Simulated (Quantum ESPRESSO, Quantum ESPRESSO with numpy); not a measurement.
# Band extrema and thermoelectric coefficients of CaSe, part 4 of 4

Aim: where do the bands of CaSe have their extrema, how heavy are electrons and holes, and what Seebeck coefficient follows?

Quantum ESPRESSO 7.5; DFT PBE, scalar-relativistic, plane waves, PseudoDojo norm-conserving pseudopotentials, table sr-pbe-0.4.1-standard.

So far, gap on the ground-state mesh (eV): step 2 (a first look on a coarse mesh) 2.03.

The database entry behind the starting cell differs from later determinations by our own check (0.1 to 0.3 % short, probably kX units), so it need not match the best structure at ambient conditions.

### 6. Transport from the interpolated bands

The bands are interpolated by star functions and summed on a fine mesh. With rigid bands and one relaxation time τ, the Seebeck coefficient is free of τ and the conductivities scale with it.

This step: DFT PBE, scalar-relativistic, plane waves, PseudoDojo norm-conserving pseudopotentials, table sr-pbe-0.4.1-standard (Quantum ESPRESSO with numpy post-processing).

This step gave:

* hole density-of-states mass at 300 K: 1.4 m_e, all valleys
* electron density-of-states mass at 300 K: 1.02 m_e, all valleys; rough where light
* gap used: 2.030 eV

Rigid bands, constant relaxation time; rows that the mesh does not resolve are left out; x, y and z agree. Transport, by row, the first 40 of 48 rows:

```
T (K)  doping (cm^-3, + holes)  mu - E_VBM (eV)  S x (uV/K)  sigma/tau x (1/(Ω m s))  kappa_e/tau x (W/(m K s))  S² sigma/tau x (W/(m K² s))  R_H, B along z (cm³/C)  Lorenz number (1e-8 V²/K²)  conductivity mass (m_e)  minority/majority carriers  mean S with tau ~ 1/DOS (uV/K)
  300                 -1.00e21            2.362       -31.1                  6.15e19                    4.41e14                      5.95e10                -0.00546                        2.39                    0.458                    8.50e-42                           -16.2
  300                 -3.00e20            2.181       -68.5                  1.99e19                    1.34e14                      9.34e10                 -0.0181                        2.25                    0.425                    3.20e-38                           -45.8
  300                 -1.00e20            2.097      -125.9                  6.81e18                    4.26e13                      1.08e11                 -0.0544                        2.09                    0.414                    2.40e-36                           -91.6
  300                 -3.00e19            2.044        -211                  2.08e18                    1.22e13                      9.27e10                  -0.181                        1.95                    0.406                    6.40e-35                          -167.9
  300                 -1.00e19            2.009      -299.5                  6.98e17                    3.96e12                      6.26e10                  -0.544                        1.89                    0.404                    7.50e-34                          -252.9
  300                 -3.00e18            1.975        -401                  2.10e17                    1.18e12                      3.38e10                   -1.81                        1.87                    0.403                    9.10e-33                          -353.1
  300                 -1.00e18            1.946        -495                  7.00e16                    3.92e11                      1.72e10                   -5.44                        1.87                    0.402                    8.40e-32                          -446.7
  300                 -1.00e17            1.886      -693.1                  7.01e15                    3.91e10                       3.37e9                   -54.4                        1.86                    0.402                    8.50e-30                          -644.7
  300                  1.00e17           0.1558       736.3                  3.83e15                    2.13e10                       2.08e9                    85.2                        1.85                    0.736                    8.50e-30                           684.9
  300                  1.00e18           0.0961         538                  3.83e16                    2.13e11                      1.11e10                    8.52                        1.85                    0.736                    8.50e-32                           486.8
  300                  3.00e18           0.0673       443.8                  1.15e17                    6.39e11                      2.26e10                    2.84                        1.85                    0.736                    9.30e-33                           392.8
  300                  1.00e19           0.0347       341.5                  3.82e17                    2.14e12                      4.45e10                   0.852                        1.87                    0.738                    7.90e-34                           291.4
  300                  3.00e19           0.0022       250.7                  1.14e18                    6.49e12                      7.17e10                   0.284                         1.9                    0.741                    7.50e-35                           202.9
  300                  1.00e20          -0.0427       159.1                  3.74e18                    2.23e13                      9.48e10                  0.0848                        1.99                    0.753                    4.00e-36                           117.1
  300                  3.00e20          -0.1061        91.2                  1.08e19                    6.99e13                      8.99e10                  0.0282                        2.16                    0.783                    1.10e-37                            57.5
  300                  1.00e21          -0.2314        44.9                  3.21e19                    2.25e14                      6.46e10                 0.00861                        2.34                    0.878                    2.70e-40                            20.3
  600                 -1.00e21            2.355         -62                  6.08e19                    8.31e14                      2.34e11                -0.00546                        2.28                    0.463                    2.10e-21                           -35.1
  600                 -3.00e20            2.167      -123.5                  1.96e19                    2.41e14                      2.98e11                 -0.0182                        2.05                    0.432                    2.60e-19                           -88.3
  600                 -1.00e20            2.067      -200.8                  6.67e18                    7.71e13                      2.69e11                 -0.0545                        1.93                    0.423                    5.40e-18                          -158.6
  600                 -3.00e19            1.989      -297.3                  2.02e18                    2.26e13                      1.79e11                  -0.182                        1.87                    0.419                    8.20e-17                          -251.1
  600                 -1.00e19            1.928      -389.8                  6.75e17                    7.49e12                      1.03e11                  -0.545                        1.85                    0.417                    8.00e-16                          -342.2
  600                 -3.00e18            1.864      -492.7                  2.03e17                    2.24e12                      4.92e10                   -1.82                        1.84                    0.417                    9.20e-15                          -444.7
  600                 -1.00e18            1.807      -587.2                  6.76e16                    7.46e11                      2.33e10                   -5.45                        1.84                    0.417                    8.40e-14                          -538.9
  600                 -1.00e17            1.687      -785.5                  6.76e15                    7.46e10                       4.17e9                   -54.5                        1.84                    0.417                    8.40e-12                          -737.2
  600                  1.00e17           0.3688       829.2                  3.60e15                    3.92e10                       2.47e9                    85.5                        1.82                    0.784                    8.40e-12                           774.7
  600                  1.00e18           0.2496       630.8                  3.59e16                    3.92e11                      1.43e10                    8.55                        1.82                    0.784                    8.40e-14                           576.4
  600                  3.00e18           0.1925       536.3                  1.08e17                    1.18e12                      3.10e10                    2.85                        1.82                    0.784                    9.30e-15                           481.9
  600                  1.00e19           0.1293       433.1                  3.59e17                    3.92e12                      6.73e10                   0.855                        1.82                    0.785                    8.20e-16                           378.9
  600                  3.00e19           0.0698       339.8                  1.07e18                    1.18e13                      1.24e11                   0.285                        1.83                    0.788                    8.60e-17                           286.2
  600                  1.00e20          -0.0017       240.7                  3.54e18                    3.98e13                      2.05e11                  0.0855                        1.88                    0.797                    6.50e-18                             189
  600                  3.00e20          -0.0834       158.2                  1.03e19                    1.22e14                      2.57e11                  0.0286                        1.97                    0.823                    4.50e-19                           110.1
  600                  1.00e21           -0.219        87.5                  3.10e19                    4.05e14                      2.38e11                 0.00867                        2.17                    0.908                    9.70e-21                              45
  900                 -1.00e21            2.343       -90.6                  5.99e19                    1.17e15                      4.92e11                -0.00547                        2.16                     0.47                    1.80e-14                           -55.3
  900                 -3.00e20            2.141      -165.2                  1.91e19                    3.37e14                      5.22e11                 -0.0182                        1.96                    0.442                    8.30e-13                          -123.2
  900                 -1.00e20            2.021      -249.6                  6.50e18                    1.09e14                      4.05e11                 -0.0546                        1.87                    0.434                    1.20e-11                          -203.5
  900                 -3.00e19            1.915      -349.3                  1.96e18                    3.24e13                      2.40e11                  -0.182                        1.83                    0.431                    1.50e-10                          -301.2
  900                 -1.00e19            1.826      -442.8                  6.56e17                    1.08e13                      1.29e11                  -0.546                        1.82                     0.43                     1.50e-9                            -394
  900                 -3.00e18            1.731      -546.1                  1.97e17                    3.22e12                      5.87e10                   -1.82                        1.82                    0.429                     1.60e-8                          -497.1
  900                 -1.00e18            1.646      -640.7                  6.57e16                    1.07e12                      2.70e10                   -5.46                        1.82                    0.429                     1.50e-7                          -591.6
  900                 -1.00e17            1.467        -839                  6.57e15                    1.08e11                       4.62e9                   -54.6                        1.82                    0.429                     1.50e-5                          -789.9
```

Mean of the diagonal. Table of Seebeck coefficient by p-type doping:

```
p-type doping (cm^-3)  300 K (μV/K)  600 K (μV/K)  900 K (μV/K)
               1.0e17           736           829           886
               1.0e18           538           631           687
               3.0e18           444           536           593
               1.0e19           342           433           489
               3.0e19           251           340           395
               1.0e20           159           241           294
               3.0e20          91.2           158           207
               1.0e21          44.9          87.5           125
```

The density of states has structure finer than the step of the table below, so its rows give means over 0.1 eV, whole bins alone (the curve runs from -1.5 to 3.52 eV). Peaks (eV: height): -1.20: 9.71.

Density of states against energy, zero at the valence-band maximum; means over each step:

```
energy (eV)  density of states (states/eV/cell)
       -1.4                                2.67
       -1.3                                3.50
       -1.2                                7.25
       -1.1                                5.20
       -1.0                                3.89
       -0.9                                2.77
       -0.8                                1.88
       -0.7                                1.40
       -0.6                                1.06
       -0.5                               0.824
       -0.4                               0.620
       -0.3                               0.466
       -0.2                               0.325
       -0.1                               0.204
        0.0                              0.0445
        0.1                                   0
        0.2                                   0
        0.3                                   0
        0.4                                   0
        0.5                                   0
        0.6                                   0
        0.7                                   0
        0.8                                   0
        0.9                                   0
        1.0                                   0
        1.1                                   0
        1.2                                   0
        1.3                                   0
        1.4                                   0
        1.5                                   0
        1.6                                   0
        1.7                                   0
        1.8                                   0
        1.9                                   0
        2.0                             0.00810
        2.1                              0.0964
        2.2                               0.163
        2.3                               0.214
        2.4                               0.265
        2.5                               0.317
        2.6                               0.364
        2.7                               0.412
        2.8                               0.467
        2.9                               0.523
        3.0                               0.583
        3.1                               0.638
        3.2                               0.709
        3.3                               0.784
        3.4                               0.879
```

Settings: bands on 20×20×20 points, 1607 star functions (5 a point), sums on 120×120×120; no shift of the gap.

The thermal density-of-states mass of electrons, 1.0 mₑ, agrees with 1.0 mₑ from the curvature and the valley count.

### 7. What came out

```yaml
gap: 2.030 eV, indirect
valence_band_maximum: Γ
conduction_band_minimum: X
electron_masses_m: 0.285, 0.285, 1.42
electron_valleys: 3
hole_masses_along_100_from_the_top_branch_down_m: 0.96, 0.96, 0.179
hole_masses_along_111_from_the_top_branch_down_m: 0.737, 0.737, 0.202
seebeck_coefficient_at_300_k_n_type_1e19_cm_minus3_x_y_z: -300, -300, -300 µV/K
seebeck_coefficient_at_300_k_p_type_1e19_cm_minus3_x_y_z: 342, 342, 342 µV/K
```

CaSe has an indirect gap of 2.03 eV at this level, from Γ to X, with conductivity masses of 0.39 mₑ (from the curvature) for electrons and 0.74 mₑ (thermal average) for holes. The conduction valley is strongly anisotropic: its heaviest mass is 5.0 times its lightest. The valence top is 3-fold degenerate, so holes have several branches whose masses depend on direction. Spin–orbit coupling, left out here, would split a branch off, which lowers the hole density of states and the p-type Seebeck coefficient. At 1e20 cm⁻³ and 300 K the power factor over τ is about equal for electrons and holes. Between 1e17 and 1e18 cm⁻³ the Seebeck coefficient of holes falls by 198 µV/K, the (k/e) ln 10 = 198 µV/K a decade of a non-degenerate gas. The Lorenz number goes from 1.85 there (1.86 for one parabolic band at constant τ) to 2.34 at 1e21 cm⁻³, near the degenerate limit of 2.44, in 1e-8 V²/K². Semilocal functionals usually give gaps that are too small, and light masses that are too light along with them. Spin–orbit coupling is left out, which can shift and split bands of the heavier elements.

Wall times in the study that this comes from, which may hold more runs than are used here (Quantum ESPRESSO's pw.x, PBE, CaSe, 2 atoms, cutoff 86 Ry), all on 8 MPI ranks of Arm Neoverse N1, shared host:

| run | k-mesh | dense mesh | wall time |
| --- | --- | --- | --- |
| SCF | 6×6×6 | – | 6.2 s |
| SCF | 8×8×8 | – | 14 s |
| states at fixed density | 20×20×20 | 20×20×20 | 72 s |
| bands at fixed density | – | – | 30 s |

Each time is that of one step. Some steps read the files of earlier runs, which need not all be listed here.

[Launcher and loader lines and one remark on files are left out of these logs.]

[Logs are printed without paths, hosts, clocks, repeated set-up lines and the standing remarks that a program may print on its own settings, such as how far it seeks lower states.]

[Hosts, paths, dates, database ids (printed as entryN), source tags and the programs' standing remarks are cut or masked in the printed files.]
